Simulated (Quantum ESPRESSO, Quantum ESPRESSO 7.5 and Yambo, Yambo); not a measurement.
**ZrSe3 (P2_1/m): Bethe-Salpeter spectra with Yambo**

Aim: follow the lowest exciton of ZrSe3 (P2_1/m) as the mesh is refined.

Calculated with Quantum ESPRESSO 7.5 and Yambo 5.3.0; PBEsol and many-body steps on it, plane waves.

Most raw output is cut from this account.

### Step 1. Starting point

Symmetry: P2_1/m, No. 11, monoclinic system. The conventional cell has a = 5.411 Å, b = 3.749 Å, c = 9.444 Å, α = 90.00°, β = 97.48°, γ = 90.00°. Nearest to Zr lie 8 Se at 2.72 to 2.87 Å. Nearest to Se lie 4 Zr at 2.72 to 2.87 Å. Nearest to Se lie 1 Se at 2.34 Å and 2 Zr at 2.73 Å. Nearest to Se lie 1 Se at 2.34 Å and 2 Zr at 2.74 Å. Farther neighbours and most contacts between anions are not listed.

The cell and positions come from the Crystallography Open Database and are kept as given unless a step says otherwise.

### Step 2. Empty states on the mesh, 2×4×2 mesh, 236 bands

This step: Quantum ESPRESSO 7.5; DFT, PBEsol, plane waves, norm-conserving pseudopotentials.

The sums over transitions need many empty states on a uniform mesh; this step solves for them.

File pw.in:

```
&control
  calculation = 'nscf'
  prefix = 'x'
  outdir = 'o'
  pseudo_dir = 'pseudo'
/
&system
  ibrav = 0
  nat = 8
  ntyp = 2
  ecutwfc = 104.0
  nbnd = 236
  force_symmorphic = .true.
/
&electrons
  conv_thr = 1e-9
  electron_maxstep = 80
  diago_full_acc = .true.
  diago_thr_init = 5e-6
/
ATOMIC_SPECIES
  Zr 91.224 Zr.upf
  Se 78.971 Se.upf
CELL_PARAMETERS angstrom
  5.4109000000 -0.0000000000 -0.0000000000
  -0.0000000000 3.7488000000 0.0000000000
  -1.2294209091 0.0000000000 9.3636349901
ATOMIC_POSITIONS crystal
  Zr 0.2850000000 0.2500000000 0.6560000000
  Zr 0.7150000000 0.7500000000 0.3440000000
  Se 0.7620000000 0.2500000000 0.5540000000
  Se 0.2380000000 0.7500000000 0.4460000000
  Se 0.4560000000 0.2500000000 0.1740000000
  Se 0.5440000000 0.7500000000 0.8260000000
  Se 0.8880000000 0.2500000000 0.1690000000
  Se 0.1120000000 0.7500000000 0.8310000000
K_POINTS automatic
  2 4 2 0 0 0
```

The run is started by

```bash
$ OMP_NUM_THREADS=1 mpirun -n 16 pw.x -nk 4 -in pw.in > pw.out
```

Wall time 63 s (16 MPI ranks of Arm Neoverse V1, shared host); peak memory 3 GiB.

This step gave:

* gap: 0.3296 eV
* k of the valence top: 0, 0, 0
* k of the conduction bottom: -0.5, 0, 0
* least direct gap: 0.6027 eV
* k points computed: 12
* lowest point of the top converged band, above the valence top: 41.98 eV

On this mesh the gap is 0.330 eV.

The density comes from a self-consistent run that is not shown.

### Step 3. Conversion and set-up

This step: Yambo 5.3.0; conversion and set-up on PBEsol, plane waves, norm-conserving pseudopotentials.

The states are converted to the many-body program's format and the q mesh is built.

The run is started by

```bash
$ (cd o/x.save; p2y > p2y.log; mv SAVE ../..); yambo > setup.log
```

### Step 4. Screening and self-energy, 2×4×2 mesh, 236 bands, screening to 95.2 eV

Now the one-shot GW correction: screening in the RPA, then the self-energy of the levels asked for.

This step: G0W0 on PBEsol, plane waves, norm-conserving pseudopotentials.

File gw1.in:

```
HF_and_locXC
gw0
dyson
ppa
em1d
rim_cut
RandQpts= 1000000
RandGvec= 1 RL
EXXRLvcs= 104 Ry
VXCRLvcs= 416 Ry
Chimod= "HARTREE"
% BndsRnXp
 1 | 236 |
%
NGsBlkXp= 7 Ry
% LongDrXp
 1 | 1 | 1 |
%
% GbndRnge
 1 | 236 |
%
DysSolver= "n"
ExtendOut
PPAPntXp= 27.21138 eV
% QPkrange
 1 | 1 | 83 | 86 |
 7 | 7 | 83 | 86 |
 2 | 2 | 83 | 86 |
%
```

The run is started by

```bash
$ OMP_NUM_THREADS=2 mpirun -n 8 yambo -F gw1.in -J gw1 -C gw1 > gw1.log
```

Numbers from this step:

| Property | Result |
| --- | --- |
| G0W0 gap on the points computed | 0.9189 eV |
| starting gap on the mesh | 0.3296 eV |
| k of the valence top | 0, 0, 0 |
| k of the conduction bottom | -0.5, 0, 0 |
| least direct G0W0 gap on the computed points | 1.221 eV |

The gap on the mesh goes from 0.33 eV to 0.92 eV, a correction of +0.59 eV.

The gap opens by 0.589 eV; the next steps shift the empty bands rigidly by 0.618 eV, the correction at the start's least direct gap. The exciton steps add spin-orbit coupling, which this shift does not hold.

### Step 5. Empty states on the mesh, 2×4×2 mesh, 256 bands

This step: Quantum ESPRESSO 7.5; DFT, PBEsol with spin-orbit coupling, plane waves, norm-conserving pseudopotentials.

pw.in, as its differences from that of step 2:

```diff
@@ -11,4 +11,6 @@
   ecutwfc = 104.0
-  nbnd = 236
+  nbnd = 256
   force_symmorphic = .true.
+  noncolin = .true.
+  lspinorb = .true.
 /
```

The run is started by

```bash
$ OMP_NUM_THREADS=1 mpirun -n 16 pw.x -nk 4 -in pw.in > pw.out
```

The job ended after 2 min (16 MPI ranks; peak memory 5.7 GiB).

Numbers from this step:

```
gap                                                           : 0.2704 eV
k of the valence top                                          : 0, 0, 0
k of the conduction bottom                                    : -0.5, 0, 0
least direct gap                                              : 0.5108 eV
k points computed                                             : 12
lowest point of the top converged band, above the valence top : 15.71 eV
```

On this mesh the gap is 0.270 eV.

The density comes from a self-consistent run that is not shown, made with spin-orbit coupling and fully relativistic files.

### Step 6. Conversion and set-up

This step: Yambo 5.3.0; conversion and set-up on PBEsol with spin-orbit coupling, plane waves, norm-conserving pseudopotentials.

The run is started by

```bash
$ (cd o/x.save; p2y > p2y.log; mv SAVE ../..); yambo > setup.log
```

### Step 7. Excitons

Optical absorption needs the electron-hole interaction, solved here in a basis of vertical transitions on the mesh.

This step: Bethe-Salpeter equation on PBEsol with a scissors shift with spin-orbit coupling, plane waves, norm-conserving pseudopotentials.

File bse3.in:

```
optics
bss
bse
em1s
dipoles
rim_cut
RandQpts= 1000000
RandGvec= 1 RL
Chimod= "HARTREE"
BSKmod= "SEX"
BSEmod= "resonant"
BSSmod= "d"
BSENGexx= 20 Ry
BSENGBlk= 4 Ry
% BSEQptR
 1 | 1 |
%
% BSEBands
 157 | 176 |
%
% BEnRange
 0 | 3 | eV
%
% BDmRange
 0.1 | 0.1 | eV
%
BEnSteps= 61
% BLongDir
 1 | 0 | 0 |
%
% BndsRnXs
 125 | 256 |
%
NGsBlkXs= 4 Ry
% LongDrXs
 1 | 1 | 1 |
%
% KfnQP_E
 0.618 | 1.0 | 1.0 |
%
WRbsWF
FFTGvecs= 47 Ry
```

The run is started by

```bash
$ OMP_NUM_THREADS=4 mpirun -n 4 yambo -F bse3.in -J bse3 -C bse3 > bse3.log
```

Numbers from this step:

```yaml
transitions_in_the_window: 1536
direct_gap_of_the_transition_levels: 1.129 eV
lowest_state: 0.8730 eV
first_strong_exciton_over_a_fiftieth_of_the_strongest_listed: 1.093 eV
binding_of_the_lowest_state_below_the_direct_gap: 0.2557 eV
coulomb_term_of_one_mesh_cell: 0.1794 eV
```

The binding is 1.4 times the screened Coulomb term of one mesh cell (0.18 eV), so it is not shown settled.

The lowest state lies at 0.873 eV, 0.256 eV under the direct gap.

Lines within 3 meV are set at the lowest of them, and the highest group, which the list may cut short, is left out. Lines of the exciton spectrum (strongest = 100):

| position (eV) | lines merged | strength, relative |
| --- | --- | --- |
| 0.873 | 2 | 0.0 |
| 0.881 | 1 | 0.0 |
| 0.894 | 1 | 0.0 |
| 1.020 | 2 | 1.1 |
| 1.033 | 1 | 0.0 |
| 1.052 | 1 | 0.0 |
| 1.088 | 2 | 1.6 |
| 1.093 | 2 | 100 |
| 1.098 | 1 | 0.0 |
| 1.101 | 1 | 14 |
| 1.104 | 1 | 0.0 |
| 1.136 | 1 | 0.0 |
| 1.150 | 3 | 0.0 |
| 1.156 | 1 | 0.0 |
| 1.172 | 3 | 0.2 |

Field along x; broadening 0.1 eV; transition window only. Limits: finite bands, cutoff and mesh; coarse k mesh; exciton not shown settled in the k mesh. Table of ε₂ by photon energy; read off at these points:

```csv
photon energy (eV),BSE,no electron-hole interaction
0.00,0.197,0.166
0.10,0.218,0.180
0.20,0.242,0.198
0.30,0.271,0.218
0.40,0.307,0.241
0.50,0.353,0.269
0.60,0.413,0.302
0.70,0.498,0.344
0.85,0.732,0.429
0.95,1.10,0.512
1.05,1.99,0.634
1.15,2.21,0.849
1.25,2.01,1.32
1.35,2.59,1.84
1.45,3.48,2.04
1.55,5.74,2.75
1.65,7.21,3.52
1.75,8.61,5.11
1.85,13.4,6.61
1.95,21.8,8.77
2.00,23.4,10.4
2.05,21.5,12.7
2.15,16.0,21.3
2.30,12.6,24.0
2.40,9.98,18.3
2.50,10.8,12.1
2.60,14.1,11.2
2.70,24.0,13.4
2.75,27.1,17.8
2.80,25.4,24.9
2.90,17.3,27.0
3.00,17.9,20.6
```

### Step 8. Empty states on the mesh, 4×4×2 mesh, 256 bands

This step: Quantum ESPRESSO 7.5; DFT, PBEsol with spin-orbit coupling, plane waves, norm-conserving pseudopotentials.

pw.in, as its differences from that of step 5:

```diff
@@ -39,2 +39,2 @@
 K_POINTS automatic
-  2 4 2 0 0 0
+  4 4 2 0 0 0
```

The run is started by

```bash
$ OMP_NUM_THREADS=1 mpirun -n 16 pw.x -nk 4 -in pw.in > pw.out
```

Run time: 3.5 min. Hardware: 16 MPI ranks; peak memory 5.7 GiB; 56 min of CPU time.

Numbers from this step:

- gap: 0.2704 eV
- k of the valence top: 0, 0, 0
- k of the conduction bottom: -0.5, 0, 0
- least direct gap: 0.5108 eV
- k points computed: 20
- lowest point of the top converged band, above the valence top: 15.71 eV

On this mesh the gap is 0.270 eV.

### Step 9. Conversion and set-up

This step: Yambo 5.3.0; conversion and set-up on PBEsol with spin-orbit coupling, plane waves, norm-conserving pseudopotentials.

The run is started by

```bash
$ (cd o/x.save; p2y > p2y.log; mv SAVE ../..); yambo > setup.log
```

### Step 10. k mesh (4×4×2)

This step: Bethe-Salpeter equation on PBEsol with a scissors shift with spin-orbit coupling, plane waves, norm-conserving pseudopotentials.

bse5.in, as its differences from bse3.in of step 7:

```diff
@@ -18,3 +18,3 @@
 % BSEBands
- 157 | 176 |
+ 161 | 176 |
 %
```

The run is started by

```bash
$ OMP_NUM_THREADS=4 mpirun -n 4 yambo -F bse5.in -J bse5 -C bse5 > bse5.log
```

Numbers from this step:

- transitions in the window: 2048
- direct gap of the transition levels: 1.129 eV
- lowest state: 0.9268 eV
- first strong exciton (over a fiftieth of the strongest listed): 1.150 eV
- binding of the lowest state below the direct gap: 0.2020 eV
- Coulomb term of one mesh cell: 0.1683 eV

The binding is 1.2 times the screened Coulomb term of one mesh cell (0.17 eV), so it is not shown settled.

The lowest state lies at 0.927 eV, 0.202 eV under the direct gap.

The window of bands is narrower than in the first exciton run, so this row is not like for like with it.

### Step 11. Empty states on the mesh, 4×6×2 mesh, 256 bands

This step: Quantum ESPRESSO 7.5; DFT, PBEsol with spin-orbit coupling, plane waves, norm-conserving pseudopotentials.

pw.in, as its differences from that of step 8:

```diff
@@ -39,2 +39,2 @@
 K_POINTS automatic
-  4 4 2 0 0 0
+  4 6 2 0 0 0
```

The run is started by

```bash
$ OMP_NUM_THREADS=1 mpirun -n 16 pw.x -nk 4 -in pw.in > pw.out
```

The job ended after 4.9 min (16 MPI ranks; peak memory 5.7 GiB).

This step gave:

- gap: 0.2517 eV
- k of the valence top: 0, 0, 0
- k of the conduction bottom: -0.5, 0.1667, 0
- least direct gap: 0.5108 eV
- k points computed: 28
- lowest point of the top converged band, above the valence top: 15.71 eV

On this mesh the gap is 0.252 eV.

### Step 12. Conversion and set-up

This step: Yambo 5.3.0; conversion and set-up on PBEsol with spin-orbit coupling, plane waves, norm-conserving pseudopotentials.

The run is started by

```bash
$ (cd o/x.save; p2y > p2y.log; mv SAVE ../..); yambo > setup.log
```

### Step 13. k mesh (4×6×2)

This step: Bethe-Salpeter equation on PBEsol with a scissors shift with spin-orbit coupling, plane waves, norm-conserving pseudopotentials.

bse7.in is the same as bse5.in of step 10.

The run is started by

```bash
$ OMP_NUM_THREADS=4 mpirun -n 4 yambo -F bse7.in -J bse7 -C bse7 > bse7.log
```

Numbers from this step:

* transitions in the window: 3072
* direct gap of the transition levels: 1.129 eV
* lowest state: 0.9562 eV
* first strong exciton (over a fiftieth of the strongest listed): 1.164 eV
* binding of the lowest state below the direct gap: 0.1726 eV
* Coulomb term of one mesh cell: 0.1600 eV

The binding is 1.1 times the screened Coulomb term of one mesh cell (0.16 eV), so it is not shown settled.

The lowest state lies at 0.956 eV, 0.173 eV under the direct gap.

Field along x; broadening 0.1 eV; transition window only. Limits: finite bands, cutoff and mesh; exciton not shown settled in the k mesh. Table of ε₂ by photon energy; read off at these points:

```
photon energy (eV)     BSE  no electron-hole interaction
              0.00  0.0867                        0.0726
              0.10  0.0954                        0.0791
              0.20   0.106                        0.0866
              0.30   0.118                        0.0954
              0.40   0.133                         0.106
              0.50   0.152                         0.118
              0.60   0.175                         0.133
              0.70   0.206                         0.151
              0.85   0.280                         0.189
              0.95   0.368                         0.226
              1.05   0.549                         0.279
              1.15   0.906                         0.369
              1.25    1.04                         0.553
              1.35    1.21                         0.777
              1.45    1.81                         0.938
              1.55    3.20                          1.34
              1.65    4.86                          2.06
              1.75    5.18                          3.42
              1.85    5.86                          3.95
              1.95    6.54                          4.89
              2.05    7.20                          6.49
              2.15    8.14                          7.24
              2.30    6.19                          8.42
              2.40    5.29                          8.29
              2.50    5.13                          6.51
              2.60    5.46                          5.74
              2.70    5.98                          5.19
              2.80    4.76                          5.63
              2.90    3.99                          5.00
              3.00    4.73                          4.06
```

The window of bands is narrower than in the first exciton run, so this row is not like for like with it.

### Step 14. Spectrum in a wider window

File bse8.in:

```
optics
bss
bse
em1s
dipoles
rim_cut
RandQpts= 1000000
RandGvec= 1 RL
Chimod= "HARTREE"
BSKmod= "SEX"
BSEmod= "resonant"
BSSmod= "h"
BSENGexx= 20 Ry
BSENGBlk= 4 Ry
% BSEQptR
 1 | 1 |
%
% BSEBands
 153 | 188 |
%
% BEnRange
 0 | 6 | eV
%
% BDmRange
 0.1 | 0.1 | eV
%
BEnSteps= 121
% BLongDir
 1 | 0 | 0 |
%
% BndsRnXs
 125 | 256 |
%
NGsBlkXs= 4 Ry
% LongDrXs
 1 | 1 | 1 |
%
% KfnQP_E
 0.618 | 1.0 | 1.0 |
%
BSHayTrs= -0.02
FFTGvecs= 47 Ry
```

The run is started by

```bash
$ OMP_NUM_THREADS=4 mpirun -n 4 yambo -F bse8.in -J bse8,bse7_W -C bse8 > bse8.log
```

This step gave:

- transitions in the window: 15360
- direct gap of the transition levels: 1.129 eV

### Step 15. The runs together

```csv
run,mesh,transitions,broadening (eV),direct gap (eV),lowest state (eV),binding (eV),mesh cell's term (eV),tallest peak (eV),height
excitons,2×4×2,1536,0.1,1.129,0.873,0.256,0.179,2.75,27.1
k mesh (4×4×2),4×4×2,2048,0.1,1.129,0.927,0.202,0.168,2.05,11.9
k mesh (4×6×2),4×6×2,3072,0.1,1.129,0.956,0.173,0.160,2.15,8.14
spectrum in a wider window,4×6×2,15360,0.1,1.129,-,-,-,3.75,24.0
```

### Step 16. Outcome

* excitons: lowest state 0.873 eV (not settled in the k mesh)
* k mesh (4×4×2): lowest state 0.927 eV (not settled in the k mesh)
* k mesh (4×6×2): lowest state 0.956 eV (not settled in the k mesh)
* spectrum in a wider window: tallest peak 3.8 eV

**Reading.** On the 2×4×2 mesh the lowest exciton lies at 0.873 eV, 0.256 eV below the direct gap; one cell of the mesh carries a screened Coulomb term of 0.18 eV by a cubic estimate, rough for this lattice, so this binding is not shown settled. That state is dark or weak; the first strong one lies at 1.093 eV. Bindings below are those of the lowest state. Between the two densest meshes the binding falls by 3.53 of the fall in the mesh cell's term (the screened Coulomb energy of a charge repeated on the supercell that the mesh stands for). The binding is still 1.1 times that term, so the mesh does not resolve the exciton and no limit can be drawn. k mesh (4×4×2), against «excitons (2×4×2)»: the lowest state moves by +0.054 eV (keys changed: BSEBands, the mesh and the band window). k mesh (4×6×2), against «k mesh (4×4×2)»: the lowest state moves by +0.029 eV. Spectrum in a wider window, against «k mesh (4×6×2)»: the tallest peak goes from 2.15 eV to 3.75 eV (keys changed: BSEBands, BSSmod, BEnSteps, BSHayTrs, BEnRange and the band window). Lines within a few meV of each other can be one level split by numerical noise, or distinct levels. Screening is static and electronic alone, and only transitions inside the band window count. The 2×4×2 mesh is coarse for this cell, which bears on the long-range parts of exchange and screening.

[Paths, hosts, dates, memory and timing lines, banners, echoed tables and standing remarks are left out of the program output.]

[Logs are printed without paths, hosts, clocks, repeated set-up lines and the standing remarks that a program may print on its own settings, such as how far it seeks lower states.]

[Runs of the session that timed out or met a known fault of the program may be left out.]

[Hosts, paths, dates, database ids (printed as entryN), source tags and the programs' standing remarks are cut or masked in the printed files.]
